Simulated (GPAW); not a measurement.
# Monolayer Sc2CCl2: surface electronic structure, part 4 of 4

Wanted: the bands by layer, the work function or ionisation potential, and valence spectra of monolayer Sc2CCl2.

GPAW 26.7.0; DFT, PBEsol, PAW datasets of GPAW, plane waves, scalar-relativistic.

So far, gap on the k-mesh (eV): step 2 (the crystal that the slab is cut from) 0.818.

## (4) Bands by layer (continued)

States with weight above 0.08 nearest the zero at K of the zone, within the window kept, -5.2 to 4.1 eV (levels that the program groups as degenerate share a row):

```csv
E (eV),"weight, total","weight, top","weight, middle"
-4.45,1.00,0.49,0.02
-4.45,1.00,0.49,0.01
-4.22,2.00,0.97,0.07
-3.53,2.00,0.96,0.08
-1.54,2.00,0.11,1.77
-0.59,1.00,0.13,0.74
3.00,1.00,0.32,0.35
3.34,2.00,0.43,1.14
```

States with weight above 0.08 nearest the zero at Γ of the zone, within the window kept, -5.2 to 4.1 eV (levels that the program groups as degenerate share a row):

```csv
E (eV),"weight, total","weight, top","weight, middle"
-4.69,1.00,0.42,0.17
-3.75,1.00,0.46,0.08
-2.48,2.00,0.90,0.20
-2.29,2.00,0.98,0.03
-0.95,1.00,0.23,0.53
0.00,2.00,0.28,1.44
2.49,2.00,0.47,1.05
2.75,1.00,0.29,0.42
3.95,2.00,0.59,0.82
4.00,1.00,0.32,0.36
```

States with weight above 0.08 nearest the zero at M of the zone, within the window kept, -5.2 to 4.1 eV (levels that the program groups as degenerate share a row):

```csv
E (eV),"weight, total","weight, top","weight, middle"
-4.96,1.00,0.49,0.02
-3.76,1.00,0.44,0.12
-3.58,1.00,0.48,0.04
-2.93,1.00,0.48,0.03
-2.87,1.00,0.49,0.01
-1.86,1.00,0.12,0.75
-0.72,1.00,0.15,0.71
-0.29,1.00,0.06,0.89
0.79,1.00,0.24,0.51
3.86,1.00,0.32,0.37
```

The largest force component on a free atom is 0.052 eV/Å, a little over the usual target of 0.03 eV/Å.

## (5) Before relaxation

The unrelaxed cell shows how much of the result comes from relaxation.

run.py reads:

```python
import json
import numpy as np
from ase import Atoms
from ase.parallel import paropen
from gpaw import GPAW, PW, FermiDirac, Mixer, MixerDif, setup_paths

setup_paths.insert(0, '.')
atoms = Atoms(['Cl', 'Sc', 'C', 'Sc', 'Cl'],
              cell=[[3.443929, 0.0, 0.0], [-1.721965, 2.98253, 0.0], [0.0, 0.0, 20.791039]],
              scaled_positions=[[0.333333, 0.666667, 0.639268], [0.666667, 0.333333, 0.559166], [0.0, 0.0, 0.5], [0.333333, 0.666667, 0.440834], [0.666667, 0.333333, 0.360732]],
              pbc=(True, True, True))
params = dict(mode=PW(500),
              xc='PBEsol',
              kpts={'size': (12, 12, 1), 'gamma': True},
              occupations=FermiDirac(0.02),
              nbands=-8,
              maxiter=200,
              txt='gs.txt',
              mixer=Mixer(0.05, 8, 80))
atoms.calc = calc = GPAW(**params)
atoms.get_potential_energy()
ef = calc.get_fermi_level()
nk, ns = len(calc.get_ibz_k_points()), calc.get_number_of_spins()
out = dict(free=atoms.get_potential_energy(force_consistent=True), ef=ef, nel=calc.get_number_of_electrons(), cell=atoms.cell[:], frac=atoms.get_scaled_positions(wrap=False),
           eig=[[calc.get_eigenvalues(k, s) for k in range(nk)] for s in range(ns)], forces=atoms.get_forces(apply_constraint=False))
out['v'] = calc.get_electrostatic_potential().mean(axis=(0, 1))
out['site_potential'] = calc.get_atomic_electrostatic_potentials()
dos = calc.dos(shift_fermi_level=False)
e = ef + np.arange(-30, 12, 0.05)
out['e'], out['dos'] = e - ef, dos.raw_dos(e, width=0.12)
kpts = [[0.333333, 0.333333, 0.0], [0.316667, 0.316667, 0.0], [0.3, 0.3, 0.0], [0.283333, 0.283333, 0.0], ..., [0.35, 0.3, 0.0]]  # list cut here
bands = calc.fixed_density(kpts=kpts, symmetry='off', txt='bands.txt', convergence={'bands': -2})
out['band_e'] = [[bands.get_eigenvalues(k, s) for k in range(len(kpts))] for s in range(ns)]
bands.write('bands.gpw', mode='all')
with paropen('out.json', 'w') as f:
    json.dump(out, f, default=lambda a: a.tolist())
```

The run is started by

```sh
$ gpaw-setup -f PBEsol Cl > setup.log
$ gpaw-setup -f PBEsol Sc > setup.log
$ gpaw-setup -f PBEsol C > setup.log
$ OMP_NUM_THREADS=1 mpirun -n 4 gpaw python run.py > run.log
```

Numbers of over 12 decimals in the logs are rounded to 6 here.

What it wrote:

```text
__  _  _
 | _ |_)|_||  |
 |__||  | ||/\| - 26.7.0

units:  Angstrom and eV
cores:  4
OpenMP: True

Versions:

Paths:

Git-hashes:

OMP_NUM_THREADS: 1

Environment variables:
  GPAW_CPUPY:          False
  GPAW_DEBUG:          False
  GPAW_MPI_BACKEND:    cgpaw
  GPAW_MPI_OPTIONS:    None
  GPAW_NO_C_EXTENSION: False
  GPAW_NO_GPU_MPI:     False
  GPAW_TRACE:          False
  GPAW_USE_GPUS:       False

Input parameters:
  mode=PW(ecut=500.0),
  kpts=MonkhorstPack(size=(12, 12, 1), gamma=True),
  maxiter=200,
  mixer=Pulay(name='pulay', nmaxold=8, beta=0.05, weight=80, sigma=0.015, g_ss=None),
  nbands=-8,
  occupations=Occupations(name='fermi-dirac', width=0.02, fixmagmom=False),
  xc=XC(name='PBEsol')

Diagonalizing LCAO Hamiltonian
Converting LCAO to pw mode

         Cl

            Sc

       C Sc

            Cl

Atoms  # Å, Bohr magnetons
|   | symbol |         x |        y |         z |    initial magnetic moments |
|---|--------|-----------|----------|-----------|-----------------------------|
| 0 |     Cl | -0.000002 | 1.988354 | 13.291046 | ( 0.0000,  0.0000,  0.0000) |
| 1 |     Sc |  1.721966 | 0.994176 | 11.625642 | ( 0.0000,  0.0000,  0.0000) |
| 2 |      C |  0.000000 | 0.000000 | 10.395520 | ( 0.0000,  0.0000,  0.0000) |
| 3 |     Sc | -0.000002 | 1.988354 |  9.165397 | ( 0.0000,  0.0000,  0.0000) |
| 4 |     Cl |  1.721966 | 0.994176 |  7.499993 | ( 0.0000,  0.0000,  0.0000) |

Unit cell  # Å
| periodic |         x |        y |         z |   lengths |     angles |
|----------|-----------|----------|-----------|-----------|------------|
|      yes |  3.443929 | 0.000000 |  0.000000 |  3.443929 |  90.000000 |
|      yes | -1.721965 | 2.982530 |  0.000000 |  3.443929 |  90.000000 |
|      yes |  0.000000 | 0.000000 | 20.791039 | 20.791039 | 120.000007 |

Number of symmetries: 2
Symmetry operations  # r_c * U_cc + t_c -> r_c
|   | kind |            matrix            |
|---|------|------------------------------|
| 0 |  E   |  1, 0, 0,  0, 1, 0,  0, 0, 1 |
| 1 |  i   | -1, 0, 0,  0,-1, 0,  0, 0,-1 |

BZ-sampling:
  Number of BZ points: 144
  Number of IBZ points: 74

  Monkhorst-Pack size: [12, 12, 1]
  Monkhorst-Pack shift: [0.041667, 0.041667, 0.0]

K-points  # in reciprocal-cell coordinates
|     |                                coordinates |     weight |
|-----|--------------------------------------------|------------|
|   0 | ( -0.00000000,  -0.00000000,   0.00000000) | 0.00694444 |
|   1 | ( -0.00000000,   0.08333333,   0.00000000) | 0.01388889 |
|   2 | ( -0.00000000,   0.16666667,   0.00000000) | 0.01388889 |
|   3 | ( -0.00000000,   0.25000000,   0.00000000) | 0.01388889 |
|   4 | ( -0.00000000,   0.33333333,   0.00000000) | 0.01388889 |
|   5 | ( -0.00000000,   0.41666667,   0.00000000) | 0.01388889 |
|   6 | ( -0.00000000,   0.50000000,   0.00000000) | 0.00694444 |
|   7 | (  0.08333333,  -0.41666667,   0.00000000) | 0.01388889 |
|   8 | (  0.08333333,  -0.33333333,   0.00000000) | 0.01388889 |
|   9 | (  0.08333333,  -0.25000000,   0.00000000) | 0.01388889 |
| ... |                                            |            |
|  73 | (  0.50000000,   0.50000000,   0.00000000) | 0.00694444 |

Plane wave coefficients: 5451
Cutoff: 500.0 eV

Spin-components: 1 (collinear spins)
Bands:           28
Projectors:      27
Spin-degeneracy: 2
Datatype:        complex128

  Storage: CPU
  Wave functions: 180_711_552 bytes (45_177_888 per core)
  Projectors: 193_619_520 bytes (48_404_880 per core)

Parallelization:
  kpt:    4
  domain: 1
  band:   1

Density:
  Valence electrons: 40.0
  Components: 1
  Grid points: [ 18  18 108]
  Charge: 0.0  # |e|

Potential:
  Grid points: [ 18  18 108]

species:
  Cl:
    name:    Chlorine
    Z:       17.0
    valence: 7
    core:    10
    charge:  0.0  # [|e|]
    compensation charges:
      type: gauss
      rc: 0.25  # [Å]
      lmax: 2
    cutoffs:
      filter: 1.40  # [Å]
      core: 1.49  # [Å]
    projectors
    | kind |    occ | energy [eV] | rcut [Å] |
    |------|--------|-------------|----------|
    |   3s |  2.000 |     -20.615 |    0.794 |
    |   3p |  5.000 |      -8.561 |    0.794 |
    |    s |        |       6.597 |    0.794 |
    |    p |        |      18.651 |    0.794 |
    |    d |        |       0.000 |    0.794 |

    Using partial waves for Cl as LCAO basis

  Sc:
    name:    Scandium
    Z:       21.0
    valence: 11
    core:    10
    charge:  0.0  # [|e|]
    compensation charges:
      type: gauss
      rc: 0.39  # [Å]
      lmax: 2
    cutoffs:
      filter: 2.14  # [Å]
      core: 1.08  # [Å]
    projectors
    | kind |    occ | energy [eV] | rcut [Å] |
    |------|--------|-------------|----------|
    |   3s |  2.000 |     -54.868 |    1.228 |
    |   4s |  2.000 |      -4.188 |    1.228 |
    |   3p |  6.000 |     -33.549 |    1.281 |
    |   4p |  0.000 |      -1.451 |    1.281 |
    |   3d |  1.000 |      -3.246 |    1.196 |
    |    d |        |      23.966 |    1.196 |

    Using partial waves for Sc as LCAO basis

  C:
    name:    Carbon
    Z:       6.0
    valence: 4
    core:    2
    charge:  0.0  # [|e|]
    compensation charges:
      type: gauss
      rc: 0.20  # [Å]
      lmax: 2
    cutoffs:
      filter: 1.14  # [Å]
      core: 1.14  # [Å]
    projectors
    | kind |    occ | energy [eV] | rcut [Å] |
    |------|--------|-------------|----------|
    |   2s |  2.000 |     -13.648 |    0.635 |
    |   2p |  2.000 |      -5.232 |    0.635 |
    |    s |        |      13.563 |    0.635 |
    |    p |        |      21.979 |    0.635 |
    |    d |        |       0.000 |    0.635 |

    Using partial waves for C as LCAO basis

Reference energy: -67623.361598  # eV

eigensolver:
  PPCG
  Converge bands: occupied
  niter=2

density mixing:
  Pulay-Mixer
  Linear mixing parameters: 0.05
  Old densities: 8
  Fourier metric: weight=80, sigma=0.015

occupation numbers:
  Fermi-Dirac:
    width: 0.0200  # eV

poisson solver:
  ecut: 4000.0  # eV

xc functional:
  name: PBEsol with 2 nearest neighbor stencil

Initialization done in: 1.934 s

convergence criteria:
- Maximum [total energy] change in last 3 cyles: 0.0005 eV / valence electron
- Maximum integral of absolute [dens]ity change: 0.0001 electrons / valence electron
- Maximum integral of absolute [eigenst]ate change: 4e-08 eV^2 / valence electron
maximum number of iterations: 200

SCF iterations
|iter     |     time |      energy | eigst |  dens |
|---------|----------|-------------|-------|-------|
|iter:   1|       0s |  -35.527067 | +0.59 |       |
|iter:   2|       4s |  -34.167772 | -0.65 | -1.00 |
|iter:   3|       8s |  -31.700556 | +0.22 | -1.05 |
|iter:   4|      12s |  -31.651534 | -0.72 | -1.41 |
|iter:   5|      16s |  -31.661942 | -1.49 | -1.44 |
|iter:   6|      20s |  -31.608468 | -1.09 | -1.57 |
|iter:   7|      25s |  -31.586939 | -1.89 | -1.70 |
|iter:   8|      29s |  -31.593913 | -2.16 | -1.82 |
|iter:   9|      33s |  -31.602364c| -2.38 | -2.32 |
|iter:  10|      37s |  -31.590565c| -2.54 | -2.21 |
|iter:  11|      41s |  -31.590762c| -3.70 | -3.08 |
|iter:  12|      45s |  -31.590838c| -4.10 | -3.11 |
|iter:  13|      50s |  -31.590985c| -4.07 | -3.00 |
|iter:  14|      54s |  -31.590780c| -4.19 | -2.94 |
|iter:  15|      58s |  -31.590730c| -4.62 | -3.31 |
|iter:  16|      62s |  -31.590720c| -4.70 | -3.51 |
|iter:  17|      66s |  -31.590717c| -5.38 | -3.75 |
|iter:  18|      70s |  -31.590716c| -6.35 | -4.11c|
|iter:  19|      75s |  -31.590716c| -6.97 | -4.25c|
|iter:  20|      79s |  -31.590716c| -7.19 | -4.29c|
|iter:  21|      83s |  -31.590716c| -7.43c| -4.41c|

Converged in 21 steps
SCF loop duration: 87.417 s (4.163 s/step)
Energy contributions relative to reference atoms: (reference = -67623.361598)

Energy contributions:
  Kinetic:          17.486732
  Coulomb:         -20.382061
  Zero:              0.272024
  External:          0.000000
  Xc:              -28.967412
  Entropy:          -0.000000
  Spinorbit:         0.000000
  ----------------------------
  Free energy:     -31.590716
  Extrapolated:    -31.590716

dipole moment: (-3.425914, -5.933858, 0.000032)  # |e|*Ang

Fermi level: -0.990
Eigenvalues  # (at kpt = [-0.000, -0.000, 0.000])
| band index |      eig [eV] | occ [0-2] |
|------------|---------------|-----------|
|          0 |       -49.570 |     2.000 |
|        ... |               |           |
|         12 |        -5.038 |     2.000 |
|         13 |        -3.831 |     2.000 |
|         14 |        -3.831 |     2.000 |
|         15 |        -3.656 |     2.000 |
|         16 |        -3.656 |     2.000 |
|         17 |        -2.270 |     2.000 |
|         18 |        -1.372 |     2.000 |
|         19 |        -1.372 |     2.000 |
|         20 |         1.061 |     0.000 |
|         21 |         1.061 |     0.000 |
|         22 |         1.353 |     0.000 |
|         23 |         2.467 |     0.000 |
|         24 |         2.467 |     0.000 |
|         25 |         2.529 |     0.000 |
|         26 |         2.529 |     0.000 |
|         27 |         2.576 |     0.000 |

Gap: 0.827 eV
Transition (v -> c):
  (s=0, k=0, n=19, [-0.00, -0.00, 0.00]) -> (s=0, k=67, n=20, [0.50, -0.00, 0.00])
Direct/indirect transitions are different
Direct gap: 1.116 eV
Transition at: (s=0, k=67, n=19, [0.50, -0.00, 0.00])

Forces  # eV/Ang
|        x |        y |        z |
|----------|----------|----------|
|  0.00001 |  0.00000 | -0.21513 |  # Cl   0
| -0.00001 |  0.00000 | -0.02815 |  # Sc   1
|  0.00000 |  0.00000 |  0.00000 |  # C    2
|  0.00001 | -0.00000 |  0.02815 |  # Sc   3
| -0.00001 | -0.00000 |  0.21513 |  # Cl   4

Force computation time: 0.354  # s

timing:  # [seconds]
  Total:  196.142  # ━━━━━━━━━━━━━━━━━━━━━━━━━━━━━━━━━━━━━━━━━━━━━━━━━━━━━━━━
  Init:     1.622  # ╸
  SCF:     87.417  # ━━━━━━━━━━━━━━━━━━━━━━━━━
  Forces:   0.354  #

Max RSS: 372.844  # MiB
```

It took 3.3 min on 4 MPI ranks of Arm Neoverse V2, shared host.

Numbers from this step:

```
free energy                                                         : -31.59 eV
Fermi energy                                                        : -0.9904 eV
gap on the k-mesh                                                   : 0.8266 eV
ionisation potential, upper face                                    : 5.956 eV
upper vacuum level less the lowest empty level (Kohn–Sham affinity) : 5.129 eV
ionisation potential, lower face                                    : 5.956 eV
```

A(k,E), total over k along the path and E. Zero: valence-band maximum.

Values in eV⁻¹, 12 rows by 16 columns, each cell a mean:
```
1.80 1.19 1.24 2.02 2.88 2.63 2.50 2.55 2.71 3.24 2.97 1.99 1.31 1.67 2.19 2.06
1.48 1.77 1.53 1.27 1.58 2.41 2.59 2.53 1.93 0.85 0.28 0.17 0.14 0.16 0.49 1.22
0.13 0.21 0.51 0.82 0.74 0.47 0.39 0.43 0.81 0.94 0.56 0.22 0.17 0.56 0.70 0.15
0.11 0.11 0.13 0.15 0.19 0.26 0.37 0.31 0.23 0.26 0.61 0.92 0.96 0.55 0.13 0.11
0.84 0.80 0.86 1.19 1.56 1.96 1.88 1.94 1.79 1.37 1.33 1.42 1.49 1.31 0.87 0.84
1.70 1.79 1.94 1.74 1.42 1.01 1.02 1.00 1.19 1.58 1.52 1.09 0.80 1.00 1.52 1.69
0.58 0.57 0.43 0.61 1.37 2.39 3.17 2.87 1.79 1.24 0.86 0.97 1.12 0.97 0.77 0.60
1.58 1.88 2.26 2.21 2.49 1.73 1.00 1.28 2.25 2.01 1.80 2.24 2.49 2.65 2.24 1.59
3.68 3.13 3.11 3.11 1.99 1.48 1.17 1.31 1.71 2.65 3.04 1.80 1.36 1.37 2.17 3.61
0.67 0.91 0.49 0.22 0.22 0.41 0.61 0.52 0.28 0.21 0.51 1.52 1.75 1.73 1.49 0.73
0.10 0.09 0.08 0.07 0.06 0.06 0.06 0.06 0.06 0.06 0.08 0.12 0.15 0.14 0.11 0.10
0.04 0.04 0.04 0.03 0.03 0.03 0.03 0.03 0.03 0.03 0.04 0.04 0.05 0.05 0.04 0.04
```
Columns: k along the path (Å⁻¹) from 0 to 2.88; rows upwards: E (eV) from -7.32 to 3.99.

Peaks of A(k,E) at the labelled points: for each region the eleven nearest the zero at most, each over 6 % of that point's highest, and the highest may be left out; weight and spread sum the levels within three half widths or 0.3 eV, so near peaks share levels. Peaks of the spectral function, the first 40 of 64 rows:

```csv
point,weight on,E (eV),A (1/eV),weight near the peak,rms spread of levels (eV)
K,total,-4.28,6.121,4,0.099
K,total,-4.16,6.175,4,0.099
K,total,-3.48,4.607,2,0
K,total,-1.5,4.355,2,0
K,total,-0.54,2.26,1,0
K,total,2.98,3.123,3,0.142
K,total,3.24,4.8,3,0.142
K,top,-4.28,2.988,1.952,0.099
K,top,-4.16,2.994,1.952,0.099
K,top,-3.48,2.201,0.96,0
K,top,-1.5,0.277,0.115,0
K,top,-0.54,0.301,0.131,0
K,top,2.96,0.906,0.762,0.149
K,top,3.24,1.112,0.762,0.149
K,middle,-1.5,3.801,1.771,0
K,middle,-0.54,1.658,0.737,0
K,middle,3.24,2.575,1.476,0.129
Γ,total,-4.56,2.224,1,0
Γ,total,-3.66,2.308,1,0
Γ,total,-2.36,6.413,4,0.088
Γ,total,-0.9,2.353,1,0
Γ,total,0,4.373,2,0
Γ,total,2.44,4.798,3,0.137
Γ,total,2.68,3.225,3,0.137
Γ,total,3.86,6.234,3,0.029
Γ,top,-4.56,0.932,0.418,0
Γ,top,-3.66,1.063,0.464,0
Γ,top,-2.34,3.04,1.892,0.088
Γ,top,-0.9,0.567,0.236,0
Γ,top,0,0.619,0.273,0
Γ,top,2.44,1.17,0.766,0.141
Γ,top,2.7,0.883,0.766,0.141
Γ,top,3.86,1.883,0.909,0.03
Γ,middle,-4.56,0.36,0.164,0
Γ,middle,-2.46,0.453,0.216,0.06
Γ,middle,-0.9,1.22,0.529,0
Γ,middle,0,3.134,1.455,0
Γ,middle,2.44,2.458,1.467,0.131
Γ,middle,3.86,2.468,1.183,0.028
M,total,-5,2.992,2,0.105
```

The planar mean, electrostatic potential oscillates, so the rows of the table below give means over windows of 1.64 Å about each position, cut where the curve ends. Its maxima inside the range that stand out by 2 % of the span (Å: eV): 8.3: -2.18, 9.9: -3.52, 10.9: -3.52, 12.5: -2.18. Its minima: 7.5: -15.0, 9.1: -12.2, 10.4: -7.61, 11.6: -12.2, 13.3: -15.0.

From the valence-band maximum. The planar mean, electrostatic potential by z; means over each step:

```csv
z (Å),"planar mean, electrostatic potential (eV)"
0.82,5.96
2.46,5.96
4.10,5.95
5.74,5.64
7.38,-5.80
9.02,-7.26
10.66,-5.81
12.30,-7.00
13.94,-2.08
15.58,5.90
17.22,5.96
18.86,5.96
20.50,5.96
```

The DOS has structure finer than the step of the table below, so its rows give means over 0.5 eV, whole bins alone (the curve runs from -16.7 to 3.58 eV). Peaks (eV: height): -14.92: 9.67, -7.82: 3.46, -4.52: 5.05, -3.72: 9.49, -2.82: 5.44, -1.62: 3.30, -0.72: 8.16.

DOS against E, zero at the valence-band maximum; means over each step:

E (eV), DOS (states/eV/cell) and a bar:
```
    -16.0       0.00 
    -15.5       1.32 ######
    -15.0       6.25 ############################
    -14.5       0.43 ##
    -14.0       0.00 
    -13.5       0.00 
    -13.0       0.00 
    -12.5       0.00 
    -12.0       0.00 
    -11.5       0.00 
    -11.0       0.00 
    -10.5       0.00 
    -10.0       0.00 
     -9.5       0.00 
     -9.0       0.08 
     -8.5       1.06 #####
     -8.0       2.37 ###########
     -7.5       0.49 ##
     -7.0       0.00 
     -6.5       0.00 
     -6.0       0.00 
     -5.5       0.00 
     -5.0       1.12 #####
     -4.5       4.04 ##################
     -4.0       4.85 ######################
     -3.5       6.70 ##############################
     -3.0       4.18 ###################
     -2.5       3.03 ##############
     -2.0       0.61 ###
     -1.5       2.41 ###########
     -1.0       3.43 ###############
     -0.5       4.76 #####################
      0.0       0.87 ####
      0.5       0.03 
      1.0       0.75 ###
      1.5       1.05 #####
      2.0       1.44 ######
      2.5       1.97 #########
      3.0       1.89 ########
```

Levels are drawn here with a half width of 0.15 eV, so heights of A(k,E) don't compare between steps with other widths.

The two runs compared:

```csv
quantity,this run,base run,difference
"ionisation potential, upper face (eV)",5.9556,5.8949,0.0607
upper vacuum level less the lowest empty level (Kohn–Sham affinity) (eV),5.129,5.1103,0.0187
gap on the k-mesh (eV),0.82664,0.78465,0.0420
```

The two runs differ clearly in the gap on the k-mesh: 0.827 eV against 0.785 eV.

## (6) Outcome

```
ionisation potential          : 5.89 eV
electron affinity (Kohn–Sham) : 5.11 eV
```

In words: The valence top of monolayer Sc2CCl2 lies 5.89 eV below the vacuum and the lowest empty level 5.11 eV. The gap on the path is indirect, from Γ to M. With the starting cell and positions, the ionisation potential moves from 5.89 to 5.96 eV. The structure comes from a computed Materials Project entry, not from a measurement. The affinity uses the Kohn–Sham gap, which is too small, so the true affinity is lower and the true ionisation potential usually higher.

[Logs are printed without paths, hosts, clocks, repeated set-up lines and the standing remarks that a program may print on its own settings, such as how far it seeks lower states.]

[Hosts, paths, dates, database ids (printed as entryN), source tags and the programs' standing remarks are cut or masked in the printed files.]

[Maps of the electrostatic potential energy from the unnamed code leave out the sawtooth potential of an applied field or a dipole correction, so their vacuum need not be flat; work functions include it.]
